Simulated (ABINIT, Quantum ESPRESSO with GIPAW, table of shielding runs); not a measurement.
# Shieldings in CsH in space group Pm-3m from a nuclear dipole's orbital moment, part 2 of 2

Wanted: shieldings of CsH in space group Pm-3m from two unrelated programs, to see how far they agree.

ABINIT 10.8.3 and Quantum ESPRESSO with GIPAW.

So far: The starting structure; GIPAW: ground state; GIPAW: response.

## (4) Converse method: dipole on Cs1; PBE, zora 0, 32 Ha, 6×6×6 (shifted)

Level of this step: DFT, PBE, plane-wave PAW (JTH 2.0), scalar-relativistic datasets, non-relativistic dipole terms (zora 0), shielding from the orbital moment that a nuclear dipole induces (ABINIT).

A nuclear dipole of one atomic unit is put on one atom. The ground state with the dipole is followed by the k-derivatives of the wave functions, and the induced orbital moment, with its sign turned, is the shielding tensor applied to the dipole's direction; the site's symmetry gives the rest. The dipole breaks time reversal, so the whole zone is sampled. JTH 2.0 datasets hold the cores' Lamb term.

File run.abi:

```
ndtset 2
acell 3*1.0 Angstrom
rprim
  3.81840854 0.00000000 0.00000000
  0.00000000 3.81840854 0.00000000
  0.00000000 0.00000000 3.81840854
natom 2
ntypat 2
znucl 55 1
typat 1 2
xred
  0.00000000 0.00000000 0.00000000
  0.50000000 0.50000000 0.50000000
pseudos "Cs_PBE_JTH.xml, H_PBE_JTH.xml"
ecut 32
pawecutdg 64
pawovlp -1
kptopt 3
ngkpt 6 6 6
nshiftk 1
shiftk 0.5 0.5 0.5
nband 5
occopt 1
nsym 1
symmorphi 0
istwfk *1
chkprim 0
chksymbreak 0
chksymtnons 0
optforces 0
optstress 0
pawcpxocc 2
usexcnhat 0
paral_atom 0
paral_kgb 0
prtden 0
prteig 0
prtebands 0
prtgsr 0
natnd 1
iatnd 1
atndlist 1 0 0
tolvrs1 1d-11
nstep1 50
rfddk2 1
rfdir2 1 1 1
iscf2 -3
getwfk2 -1
orbmag2 2
tolwfr2 1d-18
nstep2 30
prtwf2 0
```

Command:

```console
> abinit run.abi > log
```

Numbers of over 12 decimals in the logs are rounded to 6 here.

Output:

```text
DATASET    1 : space group P1 (#  1); Bravais aP (primitive triclinic)
[...]
Values of the parameters that define the memory need for DATASET  1.
     intxc =       0    ionmov =       0      iscf =      17    lmnmax =      18
     lnmax =       6     mgfft =      40  mpssoang =       3    mqgrid =    3001
     natom =       2  nloc_mem =       2    nspden =       1   nspinor =       1
    nsppol =       1      nsym =       1    n1xccc =       1    ntypat =       2
    occopt =       1   xclevel =       2
       mpw =        3256          nfft =       64000          nkpt =         216
 PAW method is used; the additional fine FFT grid is defined by:
   mgfftf=        54    nfftf =    157464
[...]
DATASET    2 : space group P1 (#  1); Bravais aP (primitive triclinic)
[...]
Values of the parameters that define the memory need for DATASET  2 (RF).
     intxc =       0      iscf =      -3    lmnmax =      18     lnmax =       6
     mgfft =      40  mpssoang =       3    mqgrid =    3001     natom =       2
  nloc_mem =       2    nspden =       1   nspinor =       1    nsppol =       1
      nsym =       1    n1xccc =       1    ntypat =       2    occopt =       1
   xclevel =       2
      nfft =       64000          nkpt =         216
[...]
acell      1.8897261259E+00  1.8897261259E+00  1.8897261259E+00 Bohr
              amu      1.32905430E+02  1.00794000E+00
         atndlist      1.0000000000E+00  0.0000000000E+00  0.0000000000E+00
[...]
ecut      3.20000000E+01 Hartree
           getwfk1          0
           getwfk2         -1
            iatnd        1    0
             iscf1         17
             iscf2         -3
              ixc     -101130
           jdtset        1    2
     [kpt list left out]
           kptopt           3
         kptrlatt        6    0    0      0    6    0      0    0    6
[...]
natnd           1
            natom           2
            nband           5
           ndtset           2
            ngfft          40      40      40
          ngfftdg          54      54      54
             nkpt         216
            nstep1         50
            nstep2         30
             nsym           1
           ntypat           2
        nucdipmom      1.0000000000E+00  0.0000000000E+00  0.0000000000E+00
[...]
occ      2.000000  2.000000  2.000000  2.000000  2.000000
[...]
optforces           0
        optstress           0
           orbmag1          0
           orbmag2          2
        pawcpxocc           2
        pawecutdg      6.40000000E+01 Hartree
          pawovlp     -1.0000000000E+00
[...]
rfddk1          0
            rfddk2          1
            rprim      3.8184085400E+00  0.0000000000E+00  0.0000000000E+00
[...]
shiftk      5.00000000E-01  5.00000000E-01  5.00000000E-01
          spgroup           1
        symmorphi           0
           tolvrs1     1.00000000E-11
           tolvrs2     0.00000000E+00
           tolwfr1     0.00000000E+00
           tolwfr2     1.00000000E-18
            typat      1  2
        usexcnhat           0
           useylm           1
     [wtk list left out]
[...]
xred      0.0000000000E+00  0.0000000000E+00  0.0000000000E+00
[...]
znucl       55.00000    1.00000
[...]
dimensions: {natom: 2, nkpt: 216, mband: 5, nsppol: 1, nspinor: 1, nspden: 1, mpw: 3256, }
cutoff_energies: {ecut:  32.0, pawecutdg:  64.0, }
electrons: {nelect:   1.00000000E+01, charge:   0.00000000E+00, occopt:   1.00000000E+00, tsmear:   1.00000000E-02, }
[...]
Unit cell volume ucvol=  3.7570224E+02 bohr^3
[...]
Coarse grid specifications (used for wave-functions):
[...]
Fine grid specifications (used for densities):
[...]
5.30459700E+02                                ecore*ucvol(ha*bohr**3)
[...]
solver: {iscf: 17, nstep: 50, nline: 4, wfoptalg: 10, }
tolerances: {tolvrs: 1.00E-11, }
[...]
ETOT  1  -21.033355974555    -2.103E+01 1.112E-01 7.343E+00
 ETOT  2  -21.047179987883    -1.382E-02 4.359E-06 6.398E-01
 ETOT  3  -21.045118902949     2.061E-03 3.924E-05 1.893E-01
 ETOT  4  -21.045257831585    -1.389E-04 6.532E-06 1.367E-02
 ETOT  5  -21.045292153201    -3.432E-05 7.947E-07 7.694E-04
 ETOT  6  -21.045299660066    -7.507E-06 2.248E-08 1.687E-05
 ETOT  7  -21.045299824261    -1.642E-07 3.539E-10 2.148E-06
 ETOT  8  -21.045299834288    -1.003E-08 8.209E-12 1.104E-07
 ETOT  9  -21.045299834625    -3.373E-10 3.867E-12 9.035E-09
 ETOT 10  -21.045299834630    -4.402E-12 7.935E-13 1.513E-10
 ETOT 11  -21.045299834631    -1.069E-12 1.835E-14 2.049E-11
 ETOT 12  -21.045299834631    -3.233E-13 5.419E-16 3.211E-12

 At SCF step   12       nres2   =  3.21E-12 < tolvrs=  1.00E-11 =>converged.
[...]
comment   : Summary of ground state results
[...]
etotal    :  -2.10452998E+01
entropy   :   0.00000000E+00
fermie    :   1.03240691E-02

 Integrated electronic density in atomic spheres:
[...]
f-sum rule ratio=    1.0303437532E+00
 Expectation of eigenvalue derivatives (hartree) for nkpt= 216  k points:
  (in case of degenerate eigenvalues, averaged derivative)
 [levels by k-point left out]

 Nine components of 2nd-order total energy (hartree) are
 1,2,3: 0th-order hamiltonian combined with 1st-order wavefunctions
     kin0=   1.49483439E+01 eigvalue=   3.25128699E+00  local=  -1.10212183E+01  nclr dpl0=  -6.15547005E-08
 4,5,6: 1st-order hamiltonian combined with 1st and 0th-order wfs
     kin1=  -1.56246161E+01  Hartree=   0.00000000E+00     xc=   0.00000000E+00  nclr dpl1=   0.00000000E+00
 7,8,9: eventually, occupation + non-local contributions
    edocc=   0.00000000E+00     enl0=   1.59854131E+00   enl1=  -2.11754111E+00
 10: eventually, PAW "on-site" Hxc contribution: epaw1=   0.00000000E+00
 1-10 gives the relaxation energy (to be shifted if some occ is /=2.0)
   erelax=  -8.96520332E+00
 11 Contribution from 1st-order change of wavefunctions overlap
 eovl1 =  -9.41247307E-02
  No Ewald or frozen-wf contrib.: the relaxation energy is the total one
 2DEtotal=   -0.8965203323E+01 Ha. Also 2DEtotal=   -0.243955610398E+03 eV
    (  non-var. 2DEtotal :   -8.9652033211E+00 Ha)
[...]
symkpt : not enough symmetry to change the number of k points.

 Initialisation of the first-order wave-functions :
  ireadwf=   0
[...]
solver: {iscf: -3, nstep: 30, nline: 4, wfoptalg: 10, }
tolerances: {tolwfr: 1.00E-18, }
[...]
ETOT  2  -8.965218     -5.655E-03 6.240E-06 0.000E+00
 ETOT  3  -8.965218     -9.753E-07 4.191E-09 0.000E+00
 ETOT  4  -8.965218     -6.045E-10 2.346E-12 0.000E+00
 ETOT  5  -8.965218     -6.040E-13 2.113E-14 0.000E+00
 ETOT  6  -8.965218      1.599E-14 8.423E-17 0.000E+00
 ETOT  7  -8.965218      1.066E-14 9.939E-19 0.000E+00

 At SCF step    7   max residual=  9.94E-19 < tolwfr=  1.00E-18 =>converged.
[...]
----iterations are completed or convergence reached----
[...]
f-sum rule ratio=    1.0303437855E+00
 Expectation of eigenvalue derivatives (hartree) for nkpt= 216  k points:
  (in case of degenerate eigenvalues, averaged derivative)
 [levels by k-point left out]

 Nine components of 2nd-order total energy (hartree) are
 1,2,3: 0th-order hamiltonian combined with 1st-order wavefunctions
     kin0=   1.49483501E+01 eigvalue=   3.25128936E+00  local=  -1.10212146E+01  nclr dpl0=   7.45199154E-08
 4,5,6: 1st-order hamiltonian combined with 1st and 0th-order wfs
     kin1=  -1.56246166E+01  Hartree=   0.00000000E+00     xc=   0.00000000E+00  nclr dpl1=  -3.43825267E-11
 7,8,9: eventually, occupation + non-local contributions
    edocc=   0.00000000E+00     enl0=   1.59854779E+00   enl1=  -2.11757459E+00
 10: eventually, PAW "on-site" Hxc contribution: epaw1=   0.00000000E+00
 1-10 gives the relaxation energy (to be shifted if some occ is /=2.0)
   erelax=  -8.96521849E+00
 11 Contribution from 1st-order change of wavefunctions overlap
 eovl1 =  -9.41229088E-02
  No Ewald or frozen-wf contrib.: the relaxation energy is the total one
 2DEtotal=   -0.8965218485E+01 Ha. Also 2DEtotal=   -0.243956022979E+03 eV
    (  non-var. 2DEtotal :   -8.9652184860E+00 Ha)
[...]
symkpt : not enough symmetry to change the number of k points.

 Initialisation of the first-order wave-functions :
  ireadwf=   0
[...]
solver: {iscf: -3, nstep: 30, nline: 4, wfoptalg: 10, }
tolerances: {tolwfr: 1.00E-18, }
[...]
ETOT  2  -8.965217     -5.655E-03 6.240E-06 0.000E+00
 ETOT  3  -8.965218     -9.753E-07 4.191E-09 0.000E+00
 ETOT  4  -8.965218     -6.045E-10 2.346E-12 0.000E+00
 ETOT  5  -8.965218     -5.933E-13 2.113E-14 0.000E+00
 ETOT  6  -8.965218     -2.842E-14 8.423E-17 0.000E+00
 ETOT  7  -8.965218     -1.776E-15 9.939E-19 0.000E+00

 At SCF step    7   max residual=  9.94E-19 < tolwfr=  1.00E-18 =>converged.
[...]
----iterations are completed or convergence reached----
[...]
f-sum rule ratio=    1.0303437531E+00
 Expectation of eigenvalue derivatives (hartree) for nkpt= 216  k points:
  (in case of degenerate eigenvalues, averaged derivative)
 [levels by k-point left out]

 Nine components of 2nd-order total energy (hartree) are
 1,2,3: 0th-order hamiltonian combined with 1st-order wavefunctions
     kin0=   1.49483495E+01 eigvalue=   3.25128929E+00  local=  -1.10212142E+01  nclr dpl0=   7.45199172E-08
 4,5,6: 1st-order hamiltonian combined with 1st and 0th-order wfs
     kin1=  -1.56246161E+01  Hartree=   0.00000000E+00     xc=   0.00000000E+00  nclr dpl1=  -3.43891700E-11
 7,8,9: eventually, occupation + non-local contributions
    edocc=   0.00000000E+00     enl0=   1.59854776E+00   enl1=  -2.11757457E+00
 10: eventually, PAW "on-site" Hxc contribution: epaw1=   0.00000000E+00
 1-10 gives the relaxation energy (to be shifted if some occ is /=2.0)
   erelax=  -8.96521823E+00
 11 Contribution from 1st-order change of wavefunctions overlap
 eovl1 =  -9.41229051E-02
  No Ewald or frozen-wf contrib.: the relaxation energy is the total one
 2DEtotal=   -0.8965218228E+01 Ha. Also 2DEtotal=   -0.243956015980E+03 eV
    (  non-var. 2DEtotal :   -8.9652182263E+00 Ha)
[...]
Orbital magnetic moment computed with DFPT derivative wavefunctions

 Orbital magnetic moment, Cartesian directions :
 -5.46726253E-03  1.75653837E-10  9.63490602E-11

 Chern vector, Cartesian directions :
 -1.98895755E-07 -3.09043202E-12 -3.86689630E-12

 Orbital magnetic moment, term-by-term breakdown :
     rho(1) CC :  -5.01552784E-03  1.81507002E-10  1.19350755E-10
    rho(1) VV1 :  -1.19400746E-03  8.24070391E-13  3.56639315E-13
    rho(1) VV2 :   1.55566547E-05  5.91755032E-13 -5.03006345E-13
     rho(0) NL :   6.60886235E-03  9.42448202E-12 -3.61422192E-11
   <L_R> terms :   1.07796023E-04 -1.66963999E-11  1.32873714E-11
 <A0.An> terms :  -5.18821610E-06  2.92745732E-15 -4.80470343E-16
    Lamb terms :  -5.98475404E-03  0.00000000E+00  0.00000000E+00
 Chern vector, term-by-term breakdown :
  Ch CC :  -5.41409868E-06 -3.08335758E-12 -3.86356077E-12
 Ch vv1 :   5.21520292E-06 -7.07443776E-15 -3.33552400E-15
 Ch vv2 :   1.44218940E-21  2.99391412E-22 -4.36927213E-22
[...]
---- first-order wavefunction calculations are completed ----

 respfn : d/dk was computed, but no 2DTE, so no DDB output.

== END DATASET(S) ==

[key lines of the parts left out:]
Total energy DC (eV): -2.11910084943041E+05
```

Along the dipole the shielding is 5467.3 ppm. The Chern vector, which should vanish, has length 2.0e-07.

## (5) Converse method: dipole on Cs1; PBE, zora 0, 32 Ha, 4×4×4 (shifted)

Against the first converse run the mesh is changed, to see how fast the orbital moment converges.

Changes to run.abi since step 4:

```diff
@@ -18,3 +18,3 @@
 kptopt 3
-ngkpt 6 6 6
+ngkpt 4 4 4
 nshiftk 1
```

Command:

```console
> abinit run.abi > log
```

Output:

```text
[... set-up and SCF cycles left out ...]

 Orbital magnetic moment computed with DFPT derivative wavefunctions

 Orbital magnetic moment, Cartesian directions :
 -5.50360548E-03 -1.15771400E-09  6.02816227E-10

 Chern vector, Cartesian directions :
 -2.38297560E-06  6.97507042E-12 -2.34784495E-11

 Orbital magnetic moment, term-by-term breakdown :
     rho(1) CC :  -5.06564398E-03 -9.97166486E-10  1.11142922E-09
    rho(1) VV1 :  -1.18019272E-03 -7.88450815E-13  9.64075547E-12
    rho(1) VV2 :   1.55615593E-05  5.71948592E-13 -5.66385748E-13
     rho(0) NL :   6.60877458E-03 -1.38746965E-10 -5.38190686E-10
   <L_R> terms :   1.07836685E-04 -2.15855857E-11  2.05026958E-11
 <A0.An> terms :  -5.18756614E-06  1.53952604E-15  6.32312125E-16
    Lamb terms :  -5.98475404E-03  0.00000000E+00  0.00000000E+00
 Chern vector, term-by-term breakdown :
  Ch CC :  -7.60533691E-06  6.96900770E-12 -2.33900769E-11
 Ch vv1 :   5.22236130E-06  6.06271472E-15 -8.83725706E-14
 Ch vv2 :   3.72231276E-22  1.62425680E-22  2.32517577E-22
[...]
---- first-order wavefunction calculations are completed ----

 respfn : d/dk was computed, but no 2DTE, so no DDB output.

== END DATASET(S) ==
```

Along the dipole the shielding is 5503.6 ppm. The Chern vector, which should vanish, has length 2.4e-06. In mesh series on salts like this, lengths over 2.5e-7 went with errors from several ppm on light ions to many hundreds on heavy ones, so the run counts as not converged.

## (6) Converse method: dipole on Cs1; LDA, zora 0, 32 Ha, 4×4×4 (shifted)

Against the PBE run at zora 0 on the same mesh, the functional is changed.

Changes to run.abi since step 5:

```diff
@@ -13,3 +13,3 @@
   0.50000000 0.50000000 0.50000000
-pseudos "Cs_PBE_JTH.xml, H_PBE_JTH.xml"
+pseudos "Cs_LDA_JTH.xml, H_LDA_JTH.xml"
 ecut 32
```

Command:

```console
> abinit run.abi > log
```

Output:

```text
[... set-up and SCF cycles left out ...]

 Orbital magnetic moment computed with DFPT derivative wavefunctions

 Orbital magnetic moment, Cartesian directions :
 -5.45774027E-03  7.29535231E-10 -6.29106930E-10

 Chern vector, Cartesian directions :
 -3.66068450E-06 -6.76256205E-12  8.51433109E-12

 Orbital magnetic moment, term-by-term breakdown :
     rho(1) CC :  -5.19599232E-03  1.82160201E-10 -8.53653788E-10
    rho(1) VV1 :  -1.23264069E-03 -5.92978826E-12  1.08848129E-12
    rho(1) VV2 :   1.67539559E-05 -3.13953773E-12  1.43547926E-12
     rho(0) NL :   6.83376602E-03  5.38933204E-10  3.03061064E-10
   <L_R> terms :   1.06619662E-04  1.75102846E-11 -8.10411607E-11
 <A0.An> terms :  -4.86727073E-06  8.67345060E-16  2.99496757E-15
    Lamb terms :  -5.98137962E-03  0.00000000E+00  0.00000000E+00
 Chern vector, term-by-term breakdown :
  Ch CC :  -9.03790809E-06 -6.81356275E-12  8.52462963E-12
 Ch vv1 :   5.37722359E-06  5.10007018E-14 -1.02985484E-14
 Ch vv2 :   2.28384567E-21 -2.61739754E-21  2.72323299E-21
[...]
---- first-order wavefunction calculations are completed ----

 respfn : d/dk was computed, but no 2DTE, so no DDB output.

== END DATASET(S) ==
```

Along the dipole the shielding is 5457.7 ppm. The Chern vector, which should vanish, has length 3.7e-06. In mesh series on salts like this, lengths over 2.5e-7 went with errors from several ppm on light ions to many hundreds on heavy ones, so the run counts as not converged.

## (7) All levels side by side

The runs with the dipole on the other atom differ from those above in iatnd alone.

| level | dipole on | shielding along it (ppm) | Chern vector |
| --- | --- | --- | --- |
| PBE, zora 0, 32 Ha, 6×6×6 (shifted) | Cs1 | 5467.3 | 2.0e-07 |
| PBE, zora 0, 32 Ha, 6×6×6 (shifted) | H2 | 18.5 | 2.2e-09 |
| PBE, zora 0, 32 Ha, 4×4×4 (shifted) | Cs1 | 5503.6 | 2.4e-06 |
| PBE, zora 0, 32 Ha, 4×4×4 (shifted) | H2 | 18.7 | 1.2e-08 |
| LDA, zora 0, 32 Ha, 4×4×4 (shifted) | Cs1 | 5457.7 | 3.7e-06 |
| LDA, zora 0, 32 Ha, 4×4×4 (shifted) | H2 | 17.9 | 1.8e-08 |

Isotropic shieldings in ppm, all without the macroscopic shape term. Core time is summed over the runs of a row, on shared hosts.

| method | functional | relativity | cutoff | mesh | core time | σ Cs1 | σ H2 |
| --- | --- | --- | --- | --- | --- | --- | --- |
| GIPAW | PBE | scalar | 55 Ry | 7×7×7 | 2.5 min | 5477.2 | 18.1 |
| converse | PBE | zora 0 | 32 Ha | 6×6×6, shifted | – | 5467.3 | 18.5 |
| converse (too coarse for a site) | PBE | zora 0 | 32 Ha | 4×4×4, shifted | – | 5503.6 | 18.7 |
| converse (too coarse for a site) | LDA | zora 0 | 32 Ha | 4×4×4, shifted | – | 5457.7 | 17.9 |

## (8) Summary of results

| Property | Result |
| --- | --- |
| σ_iso of 133Cs (Cs1), GIPAW | 5477.2 ppm |
| σ_iso of 133Cs (Cs1), converse, zora 0 | 5467.3 ppm |
| σ_iso of 1H (H2), GIPAW | 18.1 ppm |
| σ_iso of 1H (H2), converse, zora 0 | 18.5 ppm |

In words: Without spin-orbit coupling the converse values lie -9.9 ppm (Cs1) and +0.4 ppm (H2) from GIPAW's. From mesh 4×4×4, shifted to 6×6×6, shifted the converse values move by -36.3 ppm (Cs1) and -0.2 ppm (H2). LDA in place of PBE moves Cs1 by -45.9 ppm and H2 by -0.8 ppm. The mesh is too coarse for a site at least, so part of that may be mesh error. GIPAW's log warns of levels that differ between two diagonalisations, on empty bands alone, which the response doesn't use. This build of gipaw.x prints that it isn't audited and that its numbers are no references by themselves. No run here holds spin-orbit coupling, which is large on these heavy atoms and reaches their neighbours. GIPAW's mesh and the cutoffs were not varied. Atoms are fixed at the given structure, with no thermal motion. The shape term of a sphere, left out, would add about 7 ppm to every shielding, by GIPAW's valence susceptibility. This structure type isn't the form of CsH at ambient conditions.

[Banner, clock, file and dataset-listing lines were taken out of the logs.]

[Logs are printed without paths, hosts, clocks, repeated set-up lines and the standing remarks that a program may print on its own settings, such as how far it seeks lower states.]

[Hosts, paths, dates, database ids (printed as entryN), source tags and the programs' standing remarks are cut or masked in the printed files.]

[This study's Quantum ESPRESSO runs used a patched development version (8.0dev).]
